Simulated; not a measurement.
# HfO2: what the settings do to the optical spectrum

Aim: to see which settings the spectrum of HfO2 depends on, and what each costs. The cell comes from an older database entry, whose edges can differ from later determinations, mostly by under a per cent.

Program: an electronic-structure code. Level of theory: DFT, PBE, plane-wave PAW, default files, scalar-relativistic, independent-particle optical response without local fields. Results are calculated unless marked as measured.

Report form: the programs' logs are mostly left out.

## 1. The structure

Symmetry: P2_1/c, No. 14, monoclinic system. The conventional cell has a = 5.118 Å, b = 5.186 Å, c = 5.284 Å, α = 90.00°, β = 99.35°, γ = 90.00°. Hf has 7 O at 2.03 to 2.25 Å nearest. Nearest to O lie 3 Hf at 2.03 to 2.12 Å. O has 4 Hf at 2.14 to 2.25 Å nearest. Farther neighbours and most contacts between anions are not listed.

As a file:

```cif
data_structure
_symmetry_space_group_name_H-M 'P2_1/c'
_symmetry_Int_Tables_number 14
_cell_length_a 5.1180
_cell_length_b 5.1857
_cell_length_c 5.2841
_cell_angle_alpha 90.000
_cell_angle_beta 99.352
_cell_angle_gamma 90.000
_cell_volume 138.38
loop_
_atom_site_label
_atom_site_type_symbol
_atom_site_symmetry_multiplicity
_atom_site_Wyckoff_symbol
_atom_site_fract_x
_atom_site_fract_y
_atom_site_fract_z
_atom_site_occupancy
Hf1 Hf 4 e 0.27550 0.46030 0.70800 1
O1 O 4 e 0.07420 0.16840 0.84670 1
O2 O 4 e 0.44870 0.74190 0.98010 1
```

## 2. Spectrum

With the density converged, the vertical transitions are summed over the zone.

input.yaml reads:

```yaml
crystal:
  lattice:
    - [5.118, 0.0, 0.0]
    - [0.0, 5.1857, 0.0]
    - [-0.8586630598, 0.0, 5.2138671406]
  atoms:
    - { symbol: Hf, position: [0.2755, 0.4603, 0.708] }
    - { symbol: Hf, position: [0.7245, 0.9603, 0.792] }
    - { symbol: Hf, position: [0.7245, 0.5397, 0.292] }
    - { symbol: Hf, position: [0.2755, 0.0397, 0.208] }
    - { symbol: O, position: [0.0742, 0.1684, 0.8467] }
    - { symbol: O, position: [0.9258, 0.6684, 0.6533] }
    - { symbol: O, position: [0.9258, 0.8316, 0.1533] }
    - { symbol: O, position: [0.0742, 0.3316, 0.3467] }
    - { symbol: O, position: [0.4487, 0.7419, 0.9801] }
    - { symbol: O, position: [0.5513, 0.2419, 0.5199] }
    - { symbol: O, position: [0.5513, 0.2581, 0.0199] }
    - { symbol: O, position: [0.4487, 0.7581, 0.4801] }
kpoints:
  mp_grid: { grid: [5, 5, 5] }
scf:
  occupations: { method: fixed }
hamiltonian:
  xc: pbe
  pseudopotentials: { kind: paw }
output:
  optics:
    e_range: [0, 14]
    de: 0.05
    sigma: 0.15
    nscf_kmesh: { grid: [4, 4, 4] }
    bands: { spectra_wanted_up_to: 14 }
```

The run is started by

```sh
$ dft run input.yaml --threads 4 --pin off --max-ram 8192MiB --backend cpu --events-out ev --progress --plain --runs-dir out
```

Run time: 2.2 min. Hardware: 4 threads of Arm Neoverse V2, shared host; peak memory 2.9 GiB.

Read-outs, printed or worked out from the files:

```
electronic dielectric constant ε∞, mean over x, y and z (by symmetry where fewer were run) : 5.058
absorption onset, first axis (α over 10⁴ cm⁻¹, or the direct gap if that lies higher)      : 4.617 eV
main peak of Im epsilon, first axis                                                        : 7.311 eV
least direct gap on the mesh                                                               : 4.247 eV
bands summed                                                                               : 126
spectra valid up to                                                                        : 22.88 eV
program's estimate of the k-sum error in Im epsilon                                        : 0.1 %
electrons in the f-sum                                                                     : 66.36
```

The Im ε has structure finer than the step of the table below, so its rows give means over 0.5 eV, whole bins alone (the curve runs from 0 to 14 eV). Peaks (eV: height): E ∥ x 5.90: 6.60, 7.30: 7.05, 9.80: 6.92; E ∥ y 7.60: 6.93, 9.05: 7.23; E ∥ z 9.65: 9.23.

Table of Im ε by photon energy; means over each step:

```tsv
photon energy (eV)	E ∥ x	E ∥ y	E ∥ z
3.5	0	0	0
4.0	2.1e-4	0.0550	1.4e-4
4.5	0.0803	0.657	0.0310
5.0	1.17	1.35	0.480
5.5	4.40	4.09	1.95
6.0	6.09	5.28	4.28
6.5	5.37	5.36	4.81
7.0	6.54	5.75	4.63
7.5	6.65	6.60	5.23
8.0	6.11	6.23	5.44
8.5	5.89	6.46	6.43
9.0	6.47	7.10	8.04
9.5	6.35	6.79	9.00
10.0	6.69	6.80	8.48
10.5	6.20	6.13	6.92
11.0	4.83	4.51	5.25
11.5	3.84	3.32	3.48
12.0	2.98	3.02	2.72
12.5	2.40	2.46	2.04
13.0	1.83	2.02	1.52
13.5	1.59	1.84	1.34
```

## 3. Functional LDA

The cell stays as it is, so only the potential changes with the functional.

This step: DFT, LDA, plane-wave PAW, default files, scalar-relativistic, independent-particle optical response without local fields.

input.yaml, as its differences from that of step 2:

```diff
@@ -23,3 +23,3 @@
 hamiltonian:
-  xc: pbe
+  xc: lda
   pseudopotentials: { kind: paw }
```

Elapsed: 2.3 min, on 4 threads; peak memory 2.9 GiB; 7.8 min of CPU time.

Read-outs, printed or worked out from the files:

- electronic dielectric constant ε∞, mean over x, y and z (by symmetry where fewer were run): 5.235
- absorption onset, first axis (α over 10⁴ cm⁻¹, or the direct gap if that lies higher): 4.427 eV
- main peak of Im epsilon, first axis: 7.174 eV
- least direct gap on the mesh: 4.059 eV
- bands summed: 127
- spectra valid up to: 23.05 eV
- electrons in the f-sum: 66.96

The Im ε, E ∥ x has structure finer than the step of the table below, so its rows give means over 0.5 eV, whole bins alone (the curve runs from 0 to 14 eV). Peaks (eV: height): base run 5.90: 6.60, 7.30: 7.05, 9.80: 6.92; functional LDA 5.75: 6.89, 7.15: 7.22, 9.75: 6.84.

The runs together, line E ∥ x. Im ε, E ∥ x against photon energy; means over each step:

```tsv
photon energy (eV)	base run	functional LDA
3.5	0	0
4.0	2.1e-4	0.00342
4.5	0.0803	0.327
5.0	1.17	2.13
5.5	4.40	5.78
6.0	6.09	6.04
6.5	5.37	5.65
7.0	6.54	7.02
7.5	6.65	6.55
8.0	6.11	6.17
8.5	5.89	5.98
9.0	6.47	6.49
9.5	6.35	6.40
10.0	6.69	6.64
10.5	6.20	6.08
11.0	4.83	4.70
11.5	3.84	3.76
12.0	2.98	2.95
12.5	2.40	2.39
13.0	1.83	1.87
13.5	1.59	1.67
```

ε∞ goes from 5.06 to 5.23, the least direct gap goes from 4.25 to 4.06 eV, the onset goes from 4.62 to 4.43 eV and the main peak goes from 7.31 to 7.17 eV, at about the same cost.

## 4. Functional r2SCAN

The geometry of step 2 again, with the functional and the cutoff changed.

One rung up from the GGA: a meta-GGA.

This step: DFT, r2SCAN, plane-wave PAW, default files, scalar-relativistic, independent-particle optical response without local fields.

input.yaml, as its differences from that of step 3:

```diff
@@ -23,3 +23,3 @@
 hamiltonian:
-  xc: lda
+  xc: r2scan
   pseudopotentials: { kind: paw }
```

Total energies of two functionals don't compare. The cutoff isn't typed and follows the default for these files.

It took 4 min on 4 threads; peak memory 3.4 GiB; 12 min of CPU time.

Numbers from this step:

- electronic dielectric constant ε∞, mean over x, y and z (by symmetry where fewer were run): 4.615
- absorption onset, first axis (α over 10⁴ cm⁻¹, or the direct gap if that lies higher): 5.129 eV
- main peak of Im epsilon, first axis: 10.42 eV
- least direct gap on the mesh: 4.753 eV
- bands summed: 126
- spectra valid up to: 23.99 eV
- electrons in the f-sum: 68.44

The Im ε, E ∥ x has structure finer than the step of the table below, so its rows give means over 0.5 eV, whole bins alone (the curve runs from 0 to 14 eV). Peaks (eV: height): base run 5.90: 6.60, 7.30: 7.05, 9.80: 6.92; functional r2SCAN 6.45: 5.89, 7.90: 6.35, 10.40: 6.52.

The runs together, line E ∥ x. Table of Im ε, E ∥ x by photon energy; means over each step:

```tsv
photon energy (eV)	base run	functional r2SCAN
4.0	2.1e-4	0
4.5	0.0803	1.7e-4
5.0	1.17	0.0631
5.5	4.40	0.951
6.0	6.09	3.62
6.5	5.37	5.46
7.0	6.54	4.83
7.5	6.65	5.75
8.0	6.11	6.10
8.5	5.89	5.62
9.0	6.47	5.41
9.5	6.35	5.95
10.0	6.69	5.89
10.5	6.20	6.33
11.0	4.83	6.00
11.5	3.84	4.92
12.0	2.98	3.93
12.5	2.40	3.08
13.0	1.83	2.44
13.5	1.59	1.91
```

ε∞ goes from 5.06 to 4.61, the least direct gap goes from 4.25 to 4.75 eV, the onset goes from 4.62 to 5.13 eV and the main peak, at 7.31 eV before, now lies at 10.4 eV, at 1.8 times the base run's time.

## 5. Static response with local fields, r2SCAN

A static field by perturbation theory: the induced potential is included, and the Born charges come with it.

This step: DFT, r2SCAN, plane-wave PAW, default files, scalar-relativistic, static field response by perturbation theory with local fields.

input.yaml, as its differences from that of step 4:

```diff
@@ -25,8 +25,2 @@
   pseudopotentials: { kind: paw }
-output:
-  optics:
-    e_range: [0, 14]
-    de: 0.05
-    sigma: 0.15
-    nscf_kmesh: { grid: [4, 4, 4] }
-    bands: { spectra_wanted_up_to: 14 }
+dielectric: {}
```

Run time: 7.6 min. Hardware: 4 threads; peak memory 4.8 GiB; 30 min of CPU time.

Read-outs, printed or worked out from the files:

| Property | Result |
| --- | --- |
| electronic dielectric constant ε∞, mean over x, y and z (by symmetry where fewer were run) | 4.537 |

ε∞ with local fields:

```
4.60 0.00 0.13
0.00 4.64 0.00
0.13 0.00 4.38
```

Diagonal elements. Born, by row:

```tsv
atom	Z*xx (e)	Z*yy (e)	Z*zz (e)
Hf1	5.276	5.322	4.851
Hf2	5.276	5.322	4.851
Hf3	5.276	5.322	4.851
Hf4	5.276	5.322	4.851
O5	-2.898	-2.59	-2.294
O6	-2.898	-2.59	-2.294
O7	-2.898	-2.59	-2.294
O8	-2.898	-2.59	-2.294
O9	-2.378	-2.732	-2.557
O10	-2.378	-2.732	-2.557
O11	-2.378	-2.732	-2.557
O12	-2.378	-2.732	-2.557
```

The principal values of the ε∞ with local fields are 4.32, 4.64 and 4.66.

## 6. Runs side by side

Missteps, static runs and runs along another axis are left out of this table.

Times are for 4 threads of Arm Neoverse V2, shared host. The runs compared:

```tsv
no.	run	main peak of Im epsilon, first axis (eV)	electronic dielectric constant ε∞, mean over x, y and z (by symmetry where fewer were run)	least direct gap on the mesh (eV)	absorption onset, first axis (α over 10⁴ cm⁻¹, or the direct gap if that lies higher) (eV)	time	memory (GiB)
1	spectrum	7.311	5.058	4.247	4.617	2.2 min	2.9
2	functional LDA	7.174	5.235	4.059	4.427	2.3 min	2.9
3	functional r2SCAN	10.42	4.615	4.753	5.129	4 min	3.4
```

## 7. What came out

```yaml
electronic_dielectric_constant_eps_infinity_mean_over_x_y_and_z_by_symmetry_where_fewer_were_run_independent_particles: 5.06
absorption_onset_first_axis_alpha_over_1e4_cm_minus1_or_the_direct_gap_if_that_lies_higher: 4.62 eV
main_peak_of_im_epsilon_first_axis: 7.31 eV
electronic_dielectric_constant_eps_infinity_mean_over_x_y_and_z_by_symmetry_where_fewer_were_run_static_response_with_local_fields_r2scan: 4.54
```

In words: ε∞ moves most in “functional r2SCAN” (-9 %) and “functional LDA” (+3 %). The absorption coefficient passes 10⁴ cm⁻¹ at 4.62 eV, in the ultraviolet, so the visible is passed. In the base spectrum excitons and phonon-assisted transitions are missing, and so are local fields; PBE gaps are as a rule too small, which pulls the onset down and ε∞ up. In the base run ε includes the program's bounded estimate of what the bands above those summed add. Spin-orbit coupling is left out although heavy atoms are present.

[Logs are printed without paths, hosts, clocks, repeated set-up lines and the standing remarks that a program may print on its own settings, such as how far it seeks lower states.]

[Hosts, paths, dates, database ids (printed as entryN), source tags and the programs' standing remarks are cut or masked in the printed files.]
